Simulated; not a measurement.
# Y2CBr2 (model structure): convergence and level of theory in optics, part 2 of 2

How far do the settings move the optical read-outs of Y2CBr2 (model structure)? The cell was made here by substitution or stacking, whether or not such a phase is known.

DFT, PBE, plane-wave PAW, default files, scalar-relativistic, independent-particle optical response without local fields.

So far. Step 4 (Settings drawn wide): The static polarisability hardly moves (6.925 to 6.937 Å), the least direct gap hardly moves (0.9511 to 0.9503 eV), the onset hardly moves (0.9511 to 0.9503 eV) and the strongest peak stays at 6.48 eV, at 2.6 times the base run's time. Step 5 (Functional PBEsol): The static polarisability goes from 6.92 to 7.36 Å, the least direct gap goes from 0.951 to 0.894 eV, the onset goes from 0.951 to 0.894 eV and the strongest peak goes from 6.48 to 6.41 eV, at about the same cost.

### 7. Spin-orbit coupling

Does spin-orbit coupling matter here? It needs spinor wave functions, so it costs several times more.

This step: DFT, PBE, plane-wave PAW, default files, with spin-orbit coupling, independent-particle optical response without local fields.

Contents of input.yaml:

```yaml
crystal:
  lattice:
    - [3.7678635769, 2.9e-09, 0.0]
    - [-1.883931791, 3.2630655741, 0.0]
    - [0.0, 0.0, 21.53]
  atoms:
    - { symbol: "Y", position: [0.6666666667, 0.3333333333, 0.438067947] }
    - { symbol: "Y", position: [0.0, 0.0, 0.561932053] }
    - { symbol: Br, position: [0.0, 0.0, 0.3483127694] }
    - { symbol: Br, position: [0.6666666667, 0.3333333333, 0.6516872306] }
    - { symbol: C, position: [0.3333333333, 0.6666666667, 0.5] }
kpoints:
  mp_grid: { grid: [8, 8, 1] }
scf:
  occupations: { method: fixed }
hamiltonian:
  xc: pbe
  pseudopotentials: { kind: paw_fr }
magnetization:
  noncollinear: true
  spin_orbit: true
output:
  optics:
    e_range: [0, 12]
    de: 0.05
    sigma: 0.05
    nscf_kmesh: { grid: [12, 12, 1] }
    bands: { spectra_wanted_up_to: 12 }
```

Command:

```bash
$ dft run input.yaml --threads 4 --pin off --max-ram 8192MiB --backend cpu --events-out ev --progress --plain --runs-dir out
```

Numbers of over 12 decimals in the logs are rounded to 6 here.

Log:

```text
[...]
Crystal: 5 atoms, lattice volume = 264.707 Å³
Basis set: ecut = 420 eV, 5183 PW (Γ)
Bands: 50, of which v1, the nominal top of the filled ones, is band 40 counted from 1 (39 counted from 0)
[...]
k-points: 10 of 64
[...]
SCF 1 converged in 12 iterations: F = -13523.460816 eV  dr2 = 6.13e-12
[...]
SCF converged after 12 iterations
Magnetization: |M| = 0.0000 μB,  M = (+0.0000, +0.0000, +0.0000) μB
[...]
Free energy (F): -13523.460816 eV
[...]
Fermi energy:    0.138091 eV
[...]
(head of the table of spectra)
# eps_inf(xx yy zz) = 5.051267 5.051267 3.574350
# eps_inf_bands = all
# eps_inf_summed_bands(xx yy zz) = 5.024232 5.024232 3.546259
# eps_inf_completed(xx yy zz) = 5.051267 5.051267 3.574350
# k_sum = mesh_cells
# eps2_relative_error = 0.0007
# eps_inf_relative_error = 0.0039
# f_sum_n_eff(xx yy zz) = 33.115919 33.115919 33.105391 of n_electrons = 40.000000
# f_sum_n_eff_momentum_only(xx yy zz) = 33.779807 33.779807 33.746695
# n_bands = 127
# n_bands_set_by = photon_energy
# valid_up_to_ev = 16.766817
# evaluated_top_ev = 61.000000
# all_electron_strengths = true
# band_completion = completed
# lanczos_steps = 9
# wanted_up_to_ev = 12.000000
# change_inside_cells = 0.0007 (estimated)
```

Elapsed: 4.4 min, on 4 threads of AMD EPYC 7R43, shared host; peak memory 2.5 GiB.

Read-outs, printed or worked out from the files:

```
static polarisability along x                         : 6.941 Å
onset (0.5 % absorbance, or the direct gap if higher) : 0.9458 eV
strongest absorbance peak                             : 6.449 eV
peak absorbance                                       : 28.00 %
least direct gap on the mesh                          : 0.9458 eV
bands summed                                          : 127
spectra valid up to                                   : 16.77 eV
program's estimate of the k-sum error in Im epsilon   : 0.07 %
electrons in the f-sum                                : 33.12
```

The absorbance of the free sheet has structure finer than the step of the table below, so its rows give means over 0.25 eV, whole bins alone (the curve runs from 0 to 12 eV). Peaks (eV: height): base run 1.050: 5.97, 4.950: 17.0, 5.900: 18.9, 6.500: 28.0, 9.500: 18.1, 10.250: 18.1, 11.400: 13.1; spin-orbit coupling 1.050: 5.86, 4.950: 16.7, 5.900: 18.9, 6.450: 28.0, 9.450: 16.2, 10.250: 18.3.

The runs together. The absorbance of the free sheet by photon energy; means over each step:

| photon energy (eV) | base run (%) | spin-orbit coupling (%) |
| --- | --- | --- |
| 0.50 | 0 | 0 |
| 0.75 | 0.0265 | 0.0348 |
| 1.00 | 4.19 | 4.24 |
| 1.25 | 5.24 | 5.21 |
| 1.50 | 4.47 | 4.47 |
| 1.75 | 4.02 | 4.03 |
| 2.00 | 3.93 | 3.94 |
| 2.25 | 5.12 | 5.13 |
| 2.50 | 4.51 | 4.53 |
| 2.75 | 3.86 | 3.85 |
| 3.00 | 3.15 | 3.14 |
| 3.25 | 2.46 | 2.51 |
| 3.50 | 2.65 | 2.62 |
| 3.75 | 2.59 | 2.58 |
| 4.00 | 2.62 | 2.68 |
| 4.25 | 6.48 | 6.56 |
| 4.50 | 6.30 | 6.20 |
| 4.75 | 8.78 | 8.99 |
| 5.00 | 13.7 | 13.6 |
| 5.25 | 11.5 | 11.6 |
| 5.50 | 14.0 | 14.2 |
| 5.75 | 15.7 | 15.5 |
| 6.00 | 15.3 | 15.5 |
| 6.25 | 15.9 | 16.5 |
| 6.50 | 25.2 | 24.6 |
| 6.75 | 21.5 | 21.1 |
| 7.00 | 21.8 | 21.7 |
| 7.25 | 18.8 | 18.9 |
| 7.50 | 14.6 | 14.8 |
| 7.75 | 12.9 | 12.6 |
| 8.00 | 10.7 | 10.9 |
| 8.25 | 10.2 | 10.3 |
| 8.50 | 12.1 | 12.2 |
| 8.75 | 12.8 | 12.7 |
| 9.00 | 12.8 | 13.2 |
| 9.25 | 13.2 | 13.4 |
| 9.50 | 16.5 | 15.7 |
| 9.75 | 13.2 | 13.2 |
| 10.00 | 14.8 | 14.9 |
| 10.25 | 16.8 | 16.8 |
| 10.50 | 14.6 | 14.6 |
| 10.75 | 13.1 | 13.0 |
| 11.00 | 10.6 | 10.6 |
| 11.25 | 11.1 | 11.6 |
| 11.50 | 11.6 | 11.6 |
| 11.75 | 11.8 | 11.2 |

The static polarisability goes from 6.92 to 6.94 Å, the least direct gap goes from 0.951 to 0.946 eV, the onset goes from 0.951 to 0.946 eV and the strongest peak goes from 6.48 to 6.45 eV, at 8.2 times the base run's time.

### 8. Functional LDA

Another local or semilocal functional on the same cell shows how much of the result is the choice of functional.

This step: DFT, LDA, plane-wave PAW, default files, scalar-relativistic, independent-particle optical response without local fields.

input.yaml: that of step 7 with these lines changed.

```diff
@@ -16,7 +16,4 @@
 hamiltonian:
-  xc: pbe
-  pseudopotentials: { kind: paw_fr }
-magnetization:
-  noncollinear: true
-  spin_orbit: true
+  xc: lda
+  pseudopotentials: { kind: paw }
 output:
```

Log:

```text
[...]
Crystal: 5 atoms, lattice volume = 264.707 Å³
Basis set: ecut = 420 eV, 5183 PW (Γ)
Bands: 25, of which v1, the nominal top of the filled ones, is band 20 counted from 1 (19 counted from 0)
[...]
k-points: 10 of 64
[...]
SCF 1 converged in 10 iterations: F = -13128.436157 eV  dr2 = 3.89e-12
[...]
SCF converged after 10 iterations
Free energy (F): -13128.436157 eV
[...]
Fermi energy:    -0.169647 eV
[...]
(head of the table of spectra)
# eps_inf(xx yy zz) = 5.401624 5.401624 3.657770
# eps_inf_bands = all
# eps_inf_summed_bands(xx yy zz) = 5.375345 5.375345 3.631190
# eps_inf_completed(xx yy zz) = 5.401624 5.401624 3.657770
# k_sum = mesh_cells
# eps2_relative_error = 0.0008
# eps_inf_relative_error = 0.0039
# f_sum_n_eff(xx yy zz) = 33.154623 33.154623 33.187948 of n_electrons = 40.000000
# f_sum_n_eff_momentum_only(xx yy zz) = 33.885497 33.885497 33.903183
# n_bands = 64
# n_bands_set_by = photon_energy
# valid_up_to_ev = 16.915673
# evaluated_top_ev = 60.950000
# all_electron_strengths = true
# band_completion = completed
# lanczos_steps = 9
# wanted_up_to_ev = 12.000000
# change_inside_cells = 0.0007 (estimated)
```

Run time: 31 s. Hardware: 4 threads; peak memory 1.2 GiB.

This step gave:

```
static polarisability along x                         : 7.541 Å
onset (0.5 % absorbance, or the direct gap if higher) : 0.8720 eV
strongest absorbance peak                             : 6.343 eV
peak absorbance                                       : 29.26 %
least direct gap on the mesh                          : 0.8720 eV
bands summed                                          : 64
spectra valid up to                                   : 16.92 eV
program's estimate of the k-sum error in Im epsilon   : 0.08 %
electrons in the f-sum                                : 33.15
```

The absorbance of the free sheet has structure finer than the step of the table below, so its rows give means over 0.25 eV, whole bins alone (the curve runs from 0 to 12 eV). Peaks (eV: height): base run 1.050: 5.97, 4.950: 17.0, 5.900: 18.9, 6.500: 28.0, 9.500: 18.1, 10.250: 18.1, 11.400: 13.1; functional LDA 4.850: 17.1, 6.350: 29.2, 7.000: 24.2, 9.450: 18.1, 10.200: 17.2, 11.300: 13.0, 11.700: 12.5.

The runs together. The absorbance of the free sheet by photon energy; means over each step:

| photon energy (eV) | base run (%) | functional LDA (%) |
| --- | --- | --- |
| 0.50 | 0 | 0 |
| 0.75 | 0.0265 | 0.565 |
| 1.00 | 4.19 | 5.51 |
| 1.25 | 5.24 | 4.99 |
| 1.50 | 4.47 | 4.25 |
| 1.75 | 4.02 | 3.90 |
| 2.00 | 3.93 | 4.11 |
| 2.25 | 5.12 | 5.21 |
| 2.50 | 4.51 | 4.26 |
| 2.75 | 3.86 | 3.77 |
| 3.00 | 3.15 | 2.92 |
| 3.25 | 2.46 | 2.70 |
| 3.50 | 2.65 | 2.64 |
| 3.75 | 2.59 | 2.59 |
| 4.00 | 2.62 | 3.20 |
| 4.25 | 6.48 | 7.22 |
| 4.50 | 6.30 | 6.23 |
| 4.75 | 8.78 | 10.9 |
| 5.00 | 13.7 | 12.9 |
| 5.25 | 11.5 | 12.2 |
| 5.50 | 14.0 | 14.4 |
| 5.75 | 15.7 | 16.5 |
| 6.00 | 15.3 | 15.5 |
| 6.25 | 15.9 | 22.3 |
| 6.50 | 25.2 | 22.9 |
| 6.75 | 21.5 | 20.7 |
| 7.00 | 21.8 | 22.1 |
| 7.25 | 18.8 | 18.2 |
| 7.50 | 14.6 | 14.7 |
| 7.75 | 12.9 | 12.7 |
| 8.00 | 10.7 | 10.2 |
| 8.25 | 10.2 | 11.2 |
| 8.50 | 12.1 | 12.7 |
| 8.75 | 12.8 | 13.0 |
| 9.00 | 12.8 | 12.3 |
| 9.25 | 13.2 | 13.8 |
| 9.50 | 16.5 | 16.4 |
| 9.75 | 13.2 | 14.0 |
| 10.00 | 14.8 | 15.3 |
| 10.25 | 16.8 | 16.3 |
| 10.50 | 14.6 | 14.0 |
| 10.75 | 13.1 | 12.3 |
| 11.00 | 10.6 | 9.99 |
| 11.25 | 11.1 | 12.0 |
| 11.50 | 11.6 | 10.3 |
| 11.75 | 11.8 | 11.6 |

The static polarisability goes from 6.92 to 7.54 Å, the least direct gap goes from 0.951 to 0.872 eV, the onset goes from 0.951 to 0.872 eV and the strongest peak goes from 6.48 to 6.34 eV, at about the same cost.

### 9. Runs side by side

Missteps, static runs and runs along another axis are left out of this table.

Times are for 4 threads of AMD EPYC 7R43, shared host. Results by setting:

| no. | run | static polarisability along x (Å) | onset (0.5 % absorbance, or the direct gap if higher) (eV) | strongest absorbance peak (eV) | time | memory (GiB) |
| --- | --- | --- | --- | --- | --- | --- |
| 1 | spectrum | 6.925 | 0.9511 | 6.480 | 32 s | 1.2 |
| 2 | settings drawn wide | 6.937 | 0.9503 | 6.481 | 83 s | 2.0 |
| 3 | functional PBEsol | 7.361 | 0.8945 | 6.413 | 32 s | 1.2 |
| 4 | spin-orbit coupling | 6.941 | 0.9458 | 6.449 | 4.4 min | 2.5 |
| 5 | functional LDA | 7.541 | 0.8720 | 6.343 | 31 s | 1.2 |

### 10. Outcome

```
static polarisability along x                         : 6.92 Å
onset (0.5 % absorbance, or the direct gap if higher) : 0.951 eV
strongest absorbance peak                             : 6.48 eV
peak absorbance                                       : 28.2 %
```

What this shows: The static polarisability, missteps apart, moves most in “functional LDA” (+9 %) and “functional PBEsol” (+6 %). It changes by under 1 % in “spin-orbit coupling” and “settings drawn wide”. Lines 0.05 eV wide carry a tail of absorption under the direct gap, past the threshold already at 0.90 eV. Across the runs of step 9 the static polarisability along x runs from 6.92 Å (spectrum) to 7.54 Å (functional LDA), while the wall time spans a factor of 8.5. Excitons and phonon-assisted transitions are missing, and so are local fields; PBE gaps are as a rule too small, which pulls the onset down and the polarisability up. In the base run ε includes the program's bounded estimate of what the bands above those summed add. In the base run the cell is 21.5 Å high, and the in-plane polarisability is (ε − 1) times that height over 4π; a run in another cell uses its own height.

[Logs are printed without paths, hosts, clocks, repeated set-up lines and the standing remarks that a program may print on its own settings, such as how far it seeks lower states.]

[Hosts, paths, dates, database ids (printed as entryN), source tags and the programs' standing remarks are cut or masked in the printed files.]
